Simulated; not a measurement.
Entries from a set of simulations; values are calculated unless marked as measured.

```json
{"subject": "Dielectric function and optical constants of CoPdO2", "lattice_ang": [[1.4225, 0.8213, 5.96], [-1.4225, 0.8213, 5.96], [0.0, -1.6426, 5.96]], "atoms": [["Pd", 0.0, 0.0, 0.0], ["Co", 0.5, 0.5, 0.5], ["O", 0.8878, 0.8878, 0.8878], ["O", 0.1122, 0.1122, 0.1122]], "method": "DFT, PBE, plane-wave PAW, default files, scalar-relativistic, independent-particle optical response without local fields", "program": "unnamed code", "settings": "response mesh 10×10×10, line width 0.15 eV, cutoff 420 eV, Fermi-Dirac occupations, smearing width 0.05 eV", "cost": "1 run, 74 s in all on 4 threads of AMD EPYC 9R45, shared host (the runs of this entry)", "notes": "This run has no spin polarisation, although Co can carry a moment. The program’s warnings: optics band completion and optics on partly filled bands. The Fermi-Dirac width of 0.05 eV acts as an electron temperature of 580 K in the carriers’ term. The carriers’ part of the response depends strongly on the k-mesh. The run has no spin polarisation; magnetic order or correlation, untested here, could change the spectrum.", "results": {"main_peak_of_the_optical_conductivity_above_1_ev_first_axis": "19.2 eV", "drude_plasma_energy_first_axis": "4.17 eV"}}
```

[Logs are printed without paths, hosts, clocks, repeated set-up lines and the standing remarks that a program may print on its own settings, such as how far it seeks lower states.]

[Hosts, paths, dates, database ids (printed as entryN), source tags and the programs' standing remarks are cut or masked in the printed files.]
